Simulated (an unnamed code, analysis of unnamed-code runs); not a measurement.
# KSc2F7 (Cmmm): the host for defect calculations, part 2 of 3

Aim: the runs on the perfect crystal KSc2F7 (Cmmm) that a defect calculation needs first.

unnamed code; plane-wave PAW DFT, PBEsol; relaxation of the host's cell and atoms (the session's first sound run).

So far. Step 3 (Dielectric tensors of the host): The principal values of the electronic dielectric tensor are 2.39, 2.40 and 2.50. The principal values of the static dielectric tensor are 8.52, 9.41 and 12.71. The relaxed cell has a, b, c = 6.507, 10.585, 4.035 Å (conventional setting).

### 4. Primitive cell on a dense mesh

A dense mesh gives the host's converged energy, against which the supercell's sampling is tested.

This step: plane-wave PAW DFT, PBEsol; single point of the host's primitive cell on a dense mesh (unnamed code).

The input, dense/input.yaml:

```yaml
crystal:
  lattice:
    - [3.2534989567, -5.2922917781, 0.0]
    - [3.2534989567, 5.2922917781, 0.0]
    - [0.0, 0.0, 4.0348712247]
  atoms:
    - { symbol: K, position: [0.0, 0.0, 0.0] }
    - { symbol: Sc, position: [0.3069351227, 0.6930648773, 0.5] }
    - { symbol: Sc, position: [0.6930648773, 0.3069351227, 0.5] }
    - { symbol: F, position: [0.2977485033, 0.7022514967, 0.0] }
    - { symbol: F, position: [0.7022514967, 0.2977485033, 0.0] }
    - { symbol: F, position: [0.3337226402, 0.0442795502, 0.5] }
    - { symbol: F, position: [0.6662773598, 0.9557204498, 0.5] }
    - { symbol: F, position: [0.0442795502, 0.3337226402, 0.5] }
    - { symbol: F, position: [0.9557204498, 0.6662773598, 0.5] }
    - { symbol: F, position: [0.5, 0.5, 0.5] }
basis:
  ecutwfc: 420
  xc_grid: 2
hamiltonian:
  xc: pbesol
kpoints:
  mp_grid: { grid: [5, 5, 7] }
scf:
  occupations: { method: fermi_dirac, width: 0.01 }
  max_iter: 80
```

Command:

```
$ dft run input.yaml --threads 4 --pin off --max-ram 7536MiB --backend cpu --events-out ev --progress --plain --runs-dir out
```

Numbers of over 12 decimals in the logs are rounded to 6 here.

What it wrote:

```text
[...]
Crystal: 10 atoms, lattice volume = 138.949 Å³
Basis set: ecut = 420 eV, 2715 PW (Γ), exchange–correlation on 90×90×54 points (8 copies of the dense FFT grid, shifted against one another)
Bands: 50, of which v1, the nominal top of the filled ones, is band 40 counted from 1 (39 counted from 0)
Symmetry: 8 space group operations
[...]
k-points: 36 of 175
[...]
SCF iter   1: F=—  HF=-11360.112980 eV  |F-HF|=—  |Δ(HF+E_count)|=         —  Δρ=1.49e-2  dr2=1.97e-1  ethr=1.77e-3  ⟨swp⟩=6.2  Hψ=7227  notcnv=0
[...]
SCF iter   7: F=-11360.059031 eV  HF=-11360.059031 eV  |F-HF|=4.21e-8  |Δ(HF+E_count)|=   9.92e-7  Δρ=9.25e-6  dr2=1.32e-7  ethr=1.74e-10  ⟨swp⟩=1.2  Hψ=4598  notcnv=0
SCF 1 converged in 7 iterations: F = -11360.059031 eV  dr2 = 1.32e-7
[...]
SCF converged after 7 iterations
Free energy (F): -11360.059031 eV
[...]
Internal energy: -11360.059031 eV  (E = F + TS)
E sigma→0 (E₀):  -11360.059031 eV
Fermi energy:    5.248192 eV
[...]
```

Run time: 2.1 s. Hardware: 4 threads of Intel Xeon Platinum 8488C (Sapphire Rapids), shared host; peak memory 0.71 GiB; 7.8 s of CPU time.

### 5. Self-consistent run

This step: plane-wave PAW DFT, PBEsol; single point of the defect-free supercell, a test of its k-points (unnamed code).

System of this step: KSc2F7 (Cmmm). Symmetry: Cmmm, No. 65, orthorhombic system. The conventional cell has a = 6.507 Å, b = 10.585 Å, c = 4.035 Å, α = 90.00°, β = 90.00°, γ = 90.00°. Nearest to K lie 10 F at 2.82 to 3.15 Å. Sc has 7 F at 2.02 to 2.11 Å nearest. Nearest to F lie 2 Sc at 2.02 Å and 1 K at 3.15 Å. Nearest to F lie 2 Sc at 2.09 to 2.11 Å and 2 K at 2.82 Å. Nearest to F lie 2 Sc at 2.04 Å. Farther neighbours and most contacts between anions are not listed.

The input, pristine.sampling/input.yaml:

```yaml
crystal:
  lattice:
    - [0.0, 10.5845835562, 4.0348712247]
    - [6.5069979135, 0.0, 4.0348712247]
    - [6.5069979135, 10.5845835562, 0.0]
  atoms:
    - { symbol: K, position: [0.0, 0.0, 0.0] }
    - { symbol: K, position: [0.0, 0.0, 0.5] }
    - { symbol: K, position: [0.5, 0.5, 0.0] }
    - { symbol: K, position: [0.5, 0.5, 0.5] }
    - { symbol: Sc, position: [0.0965324387, 0.4034675613, 0.0965324387] }
    - { symbol: Sc, position: [0.0965324387, 0.4034675613, 0.5965324387] }
    - { symbol: Sc, position: [0.5965324387, 0.9034675613, 0.0965324387] }
    - { symbol: Sc, position: [0.5965324387, 0.9034675613, 0.5965324387] }
    - { symbol: Sc, position: [0.4034675613, 0.0965324387, 0.4034675613] }
    - { symbol: Sc, position: [0.4034675613, 0.0965324387, 0.9034675613] }
    - { symbol: Sc, position: [0.9034675613, 0.5965324387, 0.4034675613] }
    - { symbol: Sc, position: [0.9034675613, 0.5965324387, 0.9034675613] }
    - { symbol: F, position: [0.3511257484, 0.6488742516, 0.3511257484] }
    - { symbol: F, position: [0.3511257484, 0.6488742516, 0.8511257484] }
    - { symbol: F, position: [0.8511257484, 0.1488742516, 0.3511257484] }
    - { symbol: F, position: [0.8511257484, 0.1488742516, 0.8511257484] }
    - { symbol: F, position: [0.1488742516, 0.8511257484, 0.1488742516] }
    - { symbol: F, position: [0.1488742516, 0.8511257484, 0.6488742516] }
    - { symbol: F, position: [0.6488742516, 0.3511257484, 0.1488742516] }
    - { symbol: F, position: [0.6488742516, 0.3511257484, 0.6488742516] }
    - { symbol: F, position: [0.0831386799, 0.4168613201, 0.2721397751] }
    - { symbol: F, position: [0.0831386799, 0.4168613201, 0.7721397751] }
    - { symbol: F, position: [0.5831386799, 0.9168613201, 0.2721397751] }
    - { symbol: F, position: [0.5831386799, 0.9168613201, 0.7721397751] }
    - { symbol: F, position: [0.4168613201, 0.0831386799, 0.2278602249] }
    - { symbol: F, position: [0.4168613201, 0.0831386799, 0.7278602249] }
    - { symbol: F, position: [0.9168613201, 0.5831386799, 0.2278602249] }
    - { symbol: F, position: [0.9168613201, 0.5831386799, 0.7278602249] }
    - { symbol: F, position: [0.2278602249, 0.2721397751, 0.4168613201] }
    - { symbol: F, position: [0.2278602249, 0.2721397751, 0.9168613201] }
    - { symbol: F, position: [0.7278602249, 0.7721397751, 0.4168613201] }
    - { symbol: F, position: [0.7278602249, 0.7721397751, 0.9168613201] }
    - { symbol: F, position: [0.2721397751, 0.2278602249, 0.0831386799] }
    - { symbol: F, position: [0.2721397751, 0.2278602249, 0.5831386799] }
    - { symbol: F, position: [0.7721397751, 0.7278602249, 0.0831386799] }
    - { symbol: F, position: [0.7721397751, 0.7278602249, 0.5831386799] }
    - { symbol: F, position: [0.0, 0.5, 0.0] }
    - { symbol: F, position: [0.0, 0.5, 0.5] }
    - { symbol: F, position: [0.5, 0.0, 0.0] }
    - { symbol: F, position: [0.5, 0.0, 0.5] }
basis:
  ecutwfc: 420
  xc_grid: 2
hamiltonian:
  xc: pbesol
kpoints:
  mp_grid: { grid: [1, 1, 1] }
scf:
  occupations: { method: fermi_dirac, width: 0.01 }
  max_iter: 80
```

What it wrote:

```text
[...]
Crystal: 40 atoms, lattice volume = 555.794 Å³
Basis set: ecut = 420 eV, 10867 PW (Γ), exchange–correlation on 160×108×180 points (8 copies of the dense FFT grid, shifted against one another)
Bands: 200, of which v1, the nominal top of the filled ones, is band 160 counted from 1 (159 counted from 0)
Symmetry: 32 space group operations
[...]
k-points: 1
[...]
SCF iter   1: F=—  HF=-45439.922025 eV  |F-HF|=—  |Δ(HF+E_count)|=         —  Δρ=1.42e-2  dr2=7.02e-1  ethr=1.77e-3  ⟨swp⟩=6.0  Hψ=747  notcnv=0  defer=6
[...]
SCF iter   7: F=-45439.726229 eV  HF=-45439.726229 eV  |F-HF|=3.09e-7  |Δ(HF+E_count)|=   5.24e-6  Δρ=8.03e-6  dr2=4.62e-7  ethr=1.74e-10  ⟨swp⟩=1.0  Hψ=480  notcnv=0
SCF 1 converged in 7 iterations: F = -45439.726229 eV  dr2 = 4.62e-7
[...]
SCF converged after 7 iterations
Free energy (F): -45439.726229 eV
[...]
Internal energy: -45439.726229 eV  (E = F + TS)
E sigma→0 (E₀):  -45439.726229 eV
Fermi energy:    5.224721 eV
[...]
```

The job ended after 1.6 s (4 threads; peak memory 0.9 GiB).

This step gave:

- energy over dense mesh: 0.01275 eV/atom

### 6. Defect free supercell relaxed from its symmetric sites

This cell, the one that will hold the defects, is built from the relaxed host. Its coarser k-points can move the atoms a little, so it is relaxed from the symmetric sites, as the reference for the test of stability.

This step: plane-wave PAW DFT, PBEsol; relaxation of the defect-free supercell from its symmetric sites (unnamed code).

pristine.symmetric/input.yaml, as its differences from pristine.sampling/input.yaml of step 5:

```diff
@@ -56 +56,12 @@
   max_iter: 80
+output:
+  forces: true
+relax:
+  f_tol: 0.01
+  max_steps: 60
+  escape_saddle: false
+checkpoint:
+  write: "../pristine.symmetric.run"
+  compress: false
+  write_wavefunctions: false
+  write_every: 100000
```

What it wrote:

```text
[...]
Crystal: 40 atoms, lattice volume = 555.794 Å³
Basis set: ecut = 420 eV, 10867 PW (Γ), exchange–correlation on 160×108×180 points (8 copies of the dense FFT grid, shifted against one another)
Bands: 200, of which v1, the nominal top of the filled ones, is band 160 counted from 1 (159 counted from 0)
Symmetry: 32 space group operations
[...]
k-points: 1
[...]
SCF iter   1: F=—  HF=-45439.922025 eV  |F-HF|=—  |Δ(HF+E_count)|=         —  Δρ=1.42e-2  dr2=7.02e-1  ethr=1.77e-3  ⟨swp⟩=6.0  Hψ=747  notcnv=0  defer=6
[...]
SCF iter   7: F=-45439.726229 eV  HF=-45439.726229 eV  |F-HF|=3.01e-7  |Δ(HF+E_count)|=   5.29e-6  Δρ=8.10e-6  dr2=4.64e-7  ethr=7.81e-10  ⟨swp⟩=4.0  Hψ=540  notcnv=0
SCF 1 converged in 7 iterations: F = -45439.726229 eV  dr2 = 4.64e-7
[...]
relax step   1: F+E_penalty+E_count = -45439.72622919 eV  Δ(F+E_penalty+E_count) = +0.000e0 eV  max|allowed force component| = 1.005e-1 eV/Å  Δτ_max = 0.0000 Å  (7 SCF iters, dr2 threshold 2.50e-6 eV, accepted)
[...]
relax step   2: F+E_penalty+E_count = -45439.73688515 eV  Δ(F+E_penalty+E_count) = -1.066e-2 eV  max|allowed force component| = 7.483e-2 eV/Å  Δτ_max = 0.0167 Å  (6 SCF iters, dr2 threshold 6.32e-7 eV, accepted)
relax step   3: F+E_penalty+E_count = -45439.75236822 eV  Δ(F+E_penalty+E_count) = -1.548e-2 eV  max|allowed force component| = 4.217e-2 eV/Å  Δτ_max = 0.0852 Å  (7 SCF iters, dr2 threshold 3.50e-7 eV, accepted)
relax step   4: F+E_penalty+E_count = -45439.75449442 eV  Δ(F+E_penalty+E_count) = -2.126e-3 eV  max|allowed force component| = 4.661e-2 eV/Å  Δτ_max = 0.0228 Å  (6 SCF iters, dr2 threshold 5.65e-7 eV, accepted)
relax step   5: F+E_penalty+E_count = -45439.75601570 eV  Δ(F+E_penalty+E_count) = -1.521e-3 eV  max|allowed force component| = 1.533e-3 eV/Å  Δτ_max = 0.0034 Å  (4 SCF iters, dr2 threshold 6.90e-7 eV, accepted)
[...]
SCF iter   3: F=-45439.756016 eV  HF=-45439.756016 eV  |F-HF|=3.56e-8  |Δ(HF+E_count)|=   5.16e-8  Δρ=4.21e-6  dr2=7.21e-8  ethr=3.13e-11  ⟨swp⟩=3.0  Hψ=524  notcnv=0
SCF 6 converged in 3 iterations: F = -45439.756016 eV  dr2 = 7.21e-8
relax step   6: F+E_penalty+E_count = -45439.75601575 eV  Δ(F+E_penalty+E_count) = -5.709e-8 eV  max|allowed force component| = 1.575e-3 eV/Å  Δτ_max = 0.0000 Å  (3 SCF iters, accepted)
SCF converged after 3 iterations
Free energy (F): -45439.756016 eV
[...]
Internal energy: -45439.756016 eV  (E = F + TS)
E sigma→0 (E₀):  -45439.756016 eV
Fermi energy:    5.250055 eV
[...]
--- Forces (eV/Å), atoms counted from 1 ---
  atom   1  K      0.00000000    -0.00000000     0.00000000
  atom   2  K      0.00000000    -0.00000000     0.00000000
  atom   3  K     -0.00000000    -0.00000000     0.00000000
  atom   4  K     -0.00000000     0.00000000     0.00000000
  atom   5  Sc     0.00000000     0.00022209    -0.00000000
  atom   6  Sc     0.00000000     0.00022209     0.00000000
  atom   7  Sc     0.00000000     0.00022209    -0.00000000
  atom   8  Sc     0.00000000     0.00022209    -0.00000000
  atom   9  Sc     0.00000000    -0.00022209     0.00000000
  atom  10  Sc     0.00000000    -0.00022209    -0.00000000
  atom  11  Sc     0.00000000    -0.00022209     0.00000000
  atom  12  Sc     0.00000000    -0.00022209     0.00000000
  atom  13  F     -0.00000000    -0.00027107    -0.00000000
  atom  14  F      0.00000000    -0.00027107    -0.00000000
  atom  15  F      0.00000000    -0.00027107     0.00000000
  atom  16  F     -0.00000000    -0.00027107     0.00000000
  atom  17  F      0.00000000     0.00027107     0.00000000
  atom  18  F      0.00000000     0.00027107     0.00000000
  atom  19  F      0.00000000     0.00027107     0.00000000
  atom  20  F     -0.00000000     0.00027107     0.00000000
  atom  21  F      0.00090623     0.00157470    -0.00000000
  atom  22  F      0.00090623     0.00157470     0.00000000
  atom  23  F      0.00090623     0.00157470    -0.00000000
  atom  24  F      0.00090623     0.00157470    -0.00000000
  atom  25  F     -0.00090623    -0.00157470     0.00000000
  atom  26  F     -0.00090623    -0.00157470     0.00000000
  atom  27  F     -0.00090623    -0.00157470    -0.00000000
  atom  28  F     -0.00090623    -0.00157470    -0.00000000
  atom  29  F      0.00090623    -0.00157470    -0.00000000
  atom  30  F      0.00090623    -0.00157470     0.00000000
  atom  31  F      0.00090623    -0.00157470    -0.00000000
  atom  32  F      0.00090623    -0.00157470     0.00000000
  atom  33  F     -0.00090623     0.00157470    -0.00000000
  atom  34  F     -0.00090623     0.00157470     0.00000000
  atom  35  F     -0.00090623     0.00157470     0.00000000
  atom  36  F     -0.00090623     0.00157470    -0.00000000
  atom  37  F     -0.00000000     0.00000000     0.00000000
  atom  38  F     -0.00000000     0.00000000    -0.00000000
  atom  39  F     -0.00000000     0.00000000    -0.00000000
  atom  40  F     -0.00000000    -0.00000000     0.00000000
  max |Σ_I F_I| component: 4.34e-19 eV/Å
--- Relaxed structure (6 steps of the walk, 6 accepted, 0 SCFs on fresh bases) ---
  F+E_penalty+E_count = -45439.75601575 eV   max|allowed force component| = 1.575e-3 eV/Å
  atoms:
    - { symbol: K, position: [-2.307097837532933e-19, 2.307097837532935e-19, -2.3612496462075216e-19] }
    - { symbol: K, position: [0, 0, 0.5] }
    - { symbol: K, position: [0.5, 0.5, 0.0] }
    - { symbol: K, position: [0.5, 0.5, 0.5] }
    - { symbol: Sc, position: [0.096478, 0.403522, 0.096478] }
    - { symbol: Sc, position: [0.096478, 0.403522, 0.596478] }
    - { symbol: Sc, position: [0.596478, 0.903522, 0.096478] }
    - { symbol: Sc, position: [0.596478, 0.903522, 0.596478] }
    - { symbol: Sc, position: [0.403522, 0.096478, 0.403522] }
    - { symbol: Sc, position: [0.403522, 0.096478, 0.903522] }
    - { symbol: Sc, position: [0.903522, 0.596478, 0.403522] }
    - { symbol: Sc, position: [0.903522, 0.596478, 0.903522] }
    - { symbol: F, position: [0.354911, 0.645089, 0.354911] }
    - { symbol: F, position: [0.354911, 0.645089, 0.854911] }
    - { symbol: F, position: [0.854911, 0.145089, 0.354911] }
    - { symbol: F, position: [0.854911, 0.145089, 0.854911] }
    - { symbol: F, position: [0.145089, 0.854911, 0.145089] }
    - { symbol: F, position: [0.145089, 0.854911, 0.645089] }
    - { symbol: F, position: [0.645089, 0.354911, 0.145089] }
    - { symbol: F, position: [0.645089, 0.354911, 0.645089] }
    - { symbol: F, position: [0.082818, 0.417182, 0.272832] }
    - { symbol: F, position: [0.082818, 0.417182, 0.772832] }
    - { symbol: F, position: [0.582818, 0.917182, 0.272832] }
    - { symbol: F, position: [0.582818, 0.917182, 0.772832] }
    - { symbol: F, position: [0.417182, 0.082818, 0.227168] }
    - { symbol: F, position: [0.417182, 0.082818, 0.727168] }
    - { symbol: F, position: [0.917182, 0.582818, 0.227168] }
    - { symbol: F, position: [0.917182, 0.582818, 0.727168] }
    - { symbol: F, position: [0.227168, 0.272832, 0.417182] }
    - { symbol: F, position: [0.227168, 0.272832, 0.917182] }
    - { symbol: F, position: [0.727168, 0.772832, 0.417182] }
    - { symbol: F, position: [0.727168, 0.772832, 0.917182] }
    - { symbol: F, position: [0.272832, 0.227168, 0.082818] }
    - { symbol: F, position: [0.272832, 0.227168, 0.582818] }
    - { symbol: F, position: [0.772832, 0.727168, 0.082818] }
    - { symbol: F, position: [0.772832, 0.727168, 0.582818] }
    - { symbol: F, position: [0.0, 0.5, 0.0] }
    - { symbol: F, position: [0.0, 0.5, 0.5] }
    - { symbol: F, position: [0.5, 0.0, 0.0] }
    - { symbol: F, position: [0.5, 0.0, 0.5] }
```

Run time: 9.5 s. Hardware: 4 threads; peak memory 0.93 GiB.

Relaxation path:

| step | energy less that of the first step (eV) | largest force component (eV/Å) |
| --- | --- | --- |
| 1 | 0.0000 | 0.1005 |
| 2 | -0.0107 | 0.0748 |
| 3 | -0.0261 | 0.0422 |
| 4 | -0.0283 | 0.0466 |
| 5 | -0.0298 | 0.0015 |
| 6 | -0.0298 | 0.0016 |

The run keeps the 32 symmetry operations that it works with, so distortions that break them were not tested.

The atoms that moved most (Å):

| atom | dx | dy | dz | length |
| --- | --- | --- | --- | --- |
| F17 | 0.000 | -0.080 | 0.000 | 0.080 |
| F18 | 0.000 | -0.080 | 0.000 | 0.080 |
| F13 | 0.000 | 0.080 | 0.000 | 0.080 |
| F16 | 0.000 | 0.080 | 0.000 | 0.080 |
| F20 | 0.000 | -0.080 | 0.000 | 0.080 |
| F19 | 0.000 | -0.080 | 0.000 | 0.080 |
| F14 | 0.000 | 0.080 | 0.000 | 0.080 |
| F15 | 0.000 | 0.080 | 0.000 | 0.080 |

Final coordinates:

```xyz
40
Lattice="0.0000 10.5846 4.0349 6.5070 0.0000 4.0349 6.5070 10.5846 0.0000" Properties=species:S:1:pos:R:3 pbc="T T T"
K     0.0000    0.0000    0.0000
K     3.2535    5.2923    0.0000
K     3.2535    5.2923    4.0349
K     6.5070   10.5846    4.0349
Sc    3.2535    2.0424    2.0174
Sc    6.5070    7.3347    2.0174
Sc    6.5070    7.3347    6.0523
Sc    9.7605   12.6269    6.0523
Sc    3.2535    8.5422    2.0174
Sc    6.5070   13.8345    2.0174
Sc    6.5070   13.8345    6.0523
Sc    9.7605   19.1268    6.0523
F     6.5070    7.5132    4.0349
F     9.7605   12.8055    4.0349
F     3.2535   12.8055    4.0349
F     6.5070   18.0977    4.0349
F     6.5070    3.0714    4.0349
F     9.7605    8.3637    4.0349
F     3.2535    8.3637    4.0349
F     6.5070   13.6560    4.0349
F     4.4899    3.7644    2.0174
F     7.7434    9.0567    2.0174
F     7.7434    9.0567    6.0523
F    10.9969   14.3490    6.0523
F     2.0171    6.8202    2.0174
F     5.2706   12.1125    2.0174
F     5.2706   12.1125    6.0523
F     8.5241   17.4048    6.0523
F     4.4899    6.8202    2.0174
F     7.7434   12.1125    2.0174
F     7.7434   12.1125    6.0523
F    10.9969   17.4048    6.0523
F     2.0171    3.7644    2.0174
F     5.2706    9.0567    2.0174
F     5.2706    9.0567    6.0523
F     8.5241   14.3490    6.0523
F     3.2535    0.0000    2.0174
F     6.5070    5.2923    2.0174
F     0.0000    5.2923    2.0174
F     3.2535   10.5846    2.0174
```

The relaxation ends 0.7 meV an atom lower, with a largest force component of 0.0016 eV/Å.

(Continued in part 3 of 3.)

[Logs are printed without paths, hosts, clocks, repeated set-up lines and the standing remarks that a program may print on its own settings, such as how far it seeks lower states.]

[Hosts, paths, dates, database ids (printed as entryN), source tags and the programs' standing remarks are cut or masked in the printed files.]

[Runs of the host that timed out are not shown.]

[For some hosts the program warned that the k-mesh of the response run may be too coarse for force constants and the static dielectric constant; such warnings are not always shown.]
